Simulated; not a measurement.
# CaSi2 (R-3m): phonon-mediated transition temperature, part 2 of 2

What Tc do the phonons of CaSi2 (R-3m) give, and how does it depend on μ*? The cell shown first is a relaxed one, from steps not shown here.

DFT PBEsol, scalar-relativistic, plane waves, PAW; PAW set soft_1.

So far, log mean phonon energy ħω_log (meV): step 2 (resistivity: q 3×3×3, k 6×6×6, scattering 12×12×12) 26.1.

**3. Coupling and resistivity: q 3×3×3, k 9×9×9, scattering 12×12×12**

The next rung changes the k mesh of the density and its response.

input.yaml reads:

```yaml
crystal:
  lattice:
    - [1.9058531655, 1.1003448381, 5.2150875793]
    - [-1.9058531655, 1.1003448381, 5.2150875793]
    - [0.0, -2.2006896763, 5.2150875793]
  atoms:
    - { symbol: Ca, position: [0.0, 0.0, 0.0] }
    - { symbol: Si, position: [0.8024174731, 0.8024174731, 0.8024174731] }
    - { symbol: Si, position: [0.1975825269, 0.1975825269, 0.1975825269] }
kpoints:
  mp_grid: { grid: [9, 9, 9] }
hamiltonian:
  xc: pbesol
  pseudopotentials: { kind: paw, paw: { folder: soft_1 }, xc_functional: pbe }
scf:
  occupations: { method: methfessel_paxton, width: 0.2 }
output:
  eigenvalues: true
phonons:
  method: dfpt
  qmesh: [3, 3, 3]
  temperatures: { t_max: 1000, t_step: 50 }
  qpath:
    path:
      - [[0.0, 0.0, 0.0], [0.5, 0.5, 0.5], [0.80365475, 0.19634525, 0.5]]
      - [[0.5, -0.19634525, 0.19634525], [0.5, 0.0, 0.0], [0.0, 0.0, 0.0], [0.34817262, -0.34817262, 0.0]]
      - [[0.65182738, 0.0, 0.34817262], [0.5, 0.0, 0.5], [0.0, 0.0, 0.0]]
    npoints: 10
  electrical_resistivity:
    mesh: [12, 12, 12]
    temperatures: [20.0, 50.0, 77.0, 100.0, 150.0, 200.0, 300.0, 400.0, 600.0, 800.0]
  superconductivity: { mesh: [12, 12, 12] }
```

The mesh is denser.

Launch:

```
$ dft run input.yaml --threads 4 --pin off --max-ram 12288MiB --backend cpu --events-out ev --progress --plain --runs-dir out
```

Numbers of over 12 decimals in the logs are rounded to 6 here.

What it wrote:

```text
[...]
Crystal: 3 atoms, lattice volume = 65.619 Å³
Basis set: ecut = 420 eV, 1271 PW (Γ), exchange–correlation on 80×80×80 points (8 copies of the dense FFT grid, shifted against one another)
Bands: 13, of which v1, the nominal top of the filled ones, is band 9 counted from 1 (8 counted from 0)
Symmetry: 12 space group operations
k-points: 85 of 729
[...]
SCF iter   1: F=—  HF=-3038.370380 eV  |F-HF|=—  |Δ(HF+E_count)|=         —  Δρ=3.38e-2  dr2=1.19e0  ethr=3.10e-3  ⟨swp⟩=7.0  Hψ=8018  notcnv=0
[...]
SCF iter  10: F=-3037.972217 eV  HF=-3037.972217 eV  |F-HF|=0.00e0  |Δ(HF+E_count)|=  2.86e-11  S|Δr|=    0.00e0  Δρ=5.89e-8  dr2=2.27e-12  ethr=1.00e-12  ⟨swp⟩=6.5  Hψ=5447  notcnv=0
SCF 1 converged in 10 iterations: F = -3037.972217 eV  dr2 = 2.27e-12
[...]
SCF iter   4: F=-3037.972217 eV  HF=-3037.972217 eV  |F-HF|=4.55e-13  |Δ(HF+E_count)|=  5.46e-12  S|Δr|=    0.00e0  Δρ=1.85e-8  dr2=1.97e-13  ethr=1.00e-12  ⟨swp⟩=2.0  Hψ=2212  notcnv=0
SCF 2 converged in 4 iterations: F = -3037.972217 eV  dr2 = 1.97e-13
[...]
NSCF: frozen V_eff on 85 k-points
[...]
SCF iter   1: F=—  HF=-3038.370380 eV  |F-HF|=—  |Δ(HF+E_count)|=         —  Δρ=3.38e-2  dr2=1.19e0  ethr=3.10e-3  ⟨swp⟩=7.0  Hψ=8018  notcnv=0
[...]
SCF iter  10: F=-3037.972217 eV  HF=-3037.972217 eV  |F-HF|=0.00e0  |Δ(HF+E_count)|=  2.86e-11  S|Δr|=    0.00e0  Δρ=5.89e-8  dr2=2.36e-12  ethr=1.00e-12  ⟨swp⟩=2.8  Hψ=2520  notcnv=0
SCF 3 converged in 10 iterations: F = -3037.972217 eV  dr2 = 2.36e-12
[...]
SCF converged after 10 iterations
[...]
Free energy (F): -3037.972217 eV
[...]
Internal energy: -3037.971760 eV  (E = F + TS)
E sigma→0 (E₀):  -3037.972103 eV
Entropy (-TS):   -0.000457 eV (-0.152 meV/atom)
Fermi energy:    7.492157 eV
[...]
--- Band table (eV; the first three rows and the last of 85) ---
  k-point 0: bands = [... 5 lower, 3.2343, 5.0676, 6.5306, 6.5306, 9.5611, 10.4717, 10.4717, 10.4720]
  k-point 1: bands = [... 5 lower, 3.2028, 5.2764, 5.6268, 6.2750, 9.7810, 10.1115, 10.2531, 10.8149]
  k-point 2: bands = [... 5 lower, 2.8807, 4.4494, 5.7662, 5.7830, 8.9010, 9.4560, 10.4893, 10.8717]
  k-point 84: bands = [... 5 lower, 1.7156, 5.6121, 6.5511, 8.1473, 8.5566, 9.3194, 9.5022, 10.8639]
[...]
ASR residual: 6.090e-5 → 0.000e0 eV/Å²; symmetrization residual: 2.317e-7 eV/Å²
  ASR residual per site (eV/Å²): 6.09e-5 7.22e-6 7.22e-6
  Γ frequencies (cm⁻¹): 0.00 0.00 0.00 170.62 170.62 267.73 358.73 419.41 419.41
--- Phonons (arbitrary-q DFPT): 6 irreducible q on the 3×3×3 mesh ---
[...]
interpolated dispersion: 73 rows × 9 modes
[...]
--- Electrical resistivity: potentials and phonons of a 3×3×3 supercell ---
[...]
at the Fermi level of each mesh (of a tensor a third of its trace):
[...]
12×12×12                     0.4689              2.4846    0.1691    0.2235          25.935
          6×6×6                     0.3219              2.3661    0.1390    0.1686          26.637
          3×3×3                     0.2635              2.4781    0.1312    0.1457          26.773
  resistivity on the deck's mesh, µΩ·cm:
[...]
20.00     1.1687e-2              no     1.4740e-2     1.4740e-2     5.5796e-3       2.6224e-2         1.9018e-2
     50.00     7.7372e-1              no     9.4696e-1     9.4696e-1     4.2726e-1        1.1434e0         8.1644e-1
     77.00      3.1365e0              no      3.7121e0      3.7121e0      1.9854e0        4.1431e0          3.1564e0
    100.00      6.1135e0              no      7.1211e0      7.1211e0      4.0983e0        7.5923e0          6.0460e0
    150.00      1.3865e1              no      1.5896e1      1.5896e1      9.8025e0        1.6017e1          1.3515e1
    200.00      2.1895e1              no      2.4963e1      2.4963e1      1.5761e1        2.4497e1          2.1256e1
    300.00      3.6797e1              no      4.1821e1      4.1821e1      2.6750e1        4.0473e1          3.5646e1
    400.00      5.0152e1              no      5.7044e1      5.7044e1      3.6368e1        5.5391e1          4.8531e1
    600.00      7.4041e1              no      8.4775e1      8.4775e1      5.2574e1        8.3698e1          7.1465e1
    800.00      9.5864e1              no      1.1068e2      1.1068e2      6.6228e1        1.1098e2          9.2241e1
[...]
vibrations of 27 cells: unjudged by the run; compare a larger repeat
[...]
--- Superconductivity: potentials and phonons of a 3×3×3 supercell ---
           mesh         λ    ħω_log (meV)  μ* declared at (meV)
       12×12×12    0.1691          25.935               31.272
          6×6×6    0.1390          26.637               31.370
          3×3×3    0.1312          26.773               31.992
  λ by the species' shares of the modes' patterns: Ca 0.0562, Si 0.1129
[...]
0.08      0.000         0.000    none_found    none_found    none_found    none_found     none_found
      0.10      0.000         0.000    none_found    none_found    none_found    none_found     none_found
      0.12      0.000         0.000    none_found    none_found    none_found    none_found     none_found
      0.13      0.000         0.000    none_found    none_found    none_found    none_found     none_found
      0.14      0.000         0.000    none_found    none_found    none_found    none_found     none_found
      0.16          -             -    none_found    none_found    none_found    none_found     none_found
      0.20          -             -    none_found    none_found    none_found    none_found     none_found
  none_found: no transition down to 0.1 K
[...]
vibrations of 27 cells: unjudged by the run; compare a larger repeat
[...]
```

Wall time 11 min (4 threads of Intel Xeon Platinum 8488C (Sapphire Rapids), shared host); peak memory 5 GiB.

This step gave:

```yaml
zero_point_energy: 0.1359 eV/cell
highest_frequency_solved_or_plainly_interpolated: 424.7 cm⁻¹
debye_temperature_second_moment: 493 K
resistivity_at_300_k: 36.8 μΩ cm, mean of the axes
coupling_constant_lambda: 0.1691
density_of_states_at_the_fermi_level: 0.4689 states/eV a spin and cell
log_mean_phonon_energy_omega_log: 25.94 meV
transport_coupling_constant_lambda_tr: 0.215, 0.215, 0.2403 (xx, yy, zz)
drude_plasma_energy: 2.206, 2.206, 2.964 eV (xx, yy, zz)
resistivity_times_mean_free_path: 45.65, 45.65, 33.72 × 10⁻¹⁶ Ω m² (xx, yy, zz)
second_moment_phonon_energy_omega: 31.27 meV
```

An empty cell: under 1 mK by a formula, or no transition down to the floor of the Eliashberg search. Transition temperatures:

```tsv
μ*	McMillan Tc (K)	Allen–Dynes Tc (K)
0.08	-	-
0.1	-	-
0.12	-	-
0.13	-	-
0.14	-	-
0.16	-	-
0.2	-	-
```

The Eliashberg function α²F has structure finer than the step of the table below, so its rows give means over 2 meV, whole bins alone (the curve runs from 0.206 to 52.5 meV). Peaks (meV: height): α²F 26.6: 0.197, 29.4: 0.136, 45.1: 0.169, 49.2: 0.434; α²F tr 24.1: 0.128, 26.6: 0.267, 29.4: 0.256, 43.0: 0.301, 49.2: 0.373.

The Eliashberg function α²F by phonon energy; means over each step:

```tsv
phonon energy (meV)	α²F	α²F tr
2	3.5e-5	8.1e-6
4	5.8e-4	3.2e-4
6	0.00243	0.00145
8	0.00535	0.00317
10	0.00718	0.00519
12	0.0120	0.0101
14	0.0187	0.0189
16	0.0314	0.0404
18	0.0556	0.0759
20	0.0609	0.0948
22	0.0654	0.103
24	0.0798	0.112
26	0.119	0.151
28	0.103	0.165
30	0.103	0.202
32	0.0147	0.0346
34	8.9e-4	7.8e-4
36	0	0
38	0	0
40	0	0
42	0.0372	0.0808
44	0.148	0.173
46	0.0869	0.0736
48	0.109	0.0963
50	0.109	0.111
```

The Eliashberg function α²F has structure finer than the step of the table below, so its rows give means over 2 meV, whole bins alone (the curve runs from 0.206 to 52.5 meV). Peaks (meV: height): α²F 26.6: 0.197, 29.4: 0.136, 45.1: 0.169, 49.2: 0.434; Ca 18.7: 0.0446, 23.7: 0.0409, 26.6: 0.0594, 29.4: 0.0677; Si 26.6: 0.138, 45.1: 0.167, 49.2: 0.432.

Eliashberg function α²F against phonon energy; means over each step:

```tsv
phonon energy (meV)	α²F	Ca	Si
2	3.5e-5	8.1e-6	8.1e-6
4	5.8e-4	2.4e-4	3.5e-4
6	0.00243	0.00106	0.00137
8	0.00535	0.00240	0.00298
10	0.00718	0.00330	0.00386
12	0.0120	0.00575	0.00620
14	0.0187	0.00946	0.00923
16	0.0314	0.0174	0.0140
18	0.0556	0.0326	0.0230
20	0.0609	0.0315	0.0293
22	0.0654	0.0312	0.0342
24	0.0798	0.0309	0.0489
26	0.119	0.0341	0.0847
28	0.103	0.0398	0.0635
30	0.103	0.0515	0.0512
32	0.0147	0.00849	0.00620
34	8.9e-4	5.2e-4	3.7e-4
36	0	0	0
38	0	0	0
40	0	0	0
42	0.0372	4.8e-4	0.0367
44	0.148	0.00158	0.147
46	0.0869	0.00169	0.0852
48	0.109	0.00148	0.107
50	0.109	7.5e-4	0.108
```

Against step 2 (now k-mesh 9×9×9), the log mean phonon energy ħω_log goes from 26.1 to 25.9 meV, the free energy moves by -8.0 meV an atom and the coupling constant λ goes from 0.177 to 0.169.

**4. What came out**

```yaml
meshes: q 3×3×3, k 9×9×9, scattering 12×12×12
coupling_constant_lambda: 0.169
log_mean_phonon_energy_omega_log: 25.9 meV
```

What this shows: In the last run (PBEsol, q 3×3×3, k 9×9×9, scattering 12×12×12), with λ = 0.17 and ħω_log = 25.9 meV, Tc at μ* = 0.13 is under 1 mK by the formulas. In that run Allen and Dynes's formula gives no transition above 0.05 K at μ* = 0.10 or more. By the run's own test λ is not converged in the fine mesh: it moves by 18 % between the two finest. The run's transport test calls it not converged in the mesh; ρ(300 K) moves by 11 % in the component that moves most. Over the runs, λ takes the values 0.177 and 0.169, in the order shown. μ* is a typed number, phonons are harmonic, and spin fluctuations are left out; with λ this near or under μ*(1 + 0.62 λ), the formulas give Tc only to its order of magnitude, or none.

[Logs are printed without paths, hosts, clocks, repeated set-up lines and the standing remarks that a program may print on its own settings, such as how far it seeks lower states.]

[Hosts, paths, dates, database ids (printed as entryN), source tags and the programs' standing remarks are cut or masked in the printed files.]
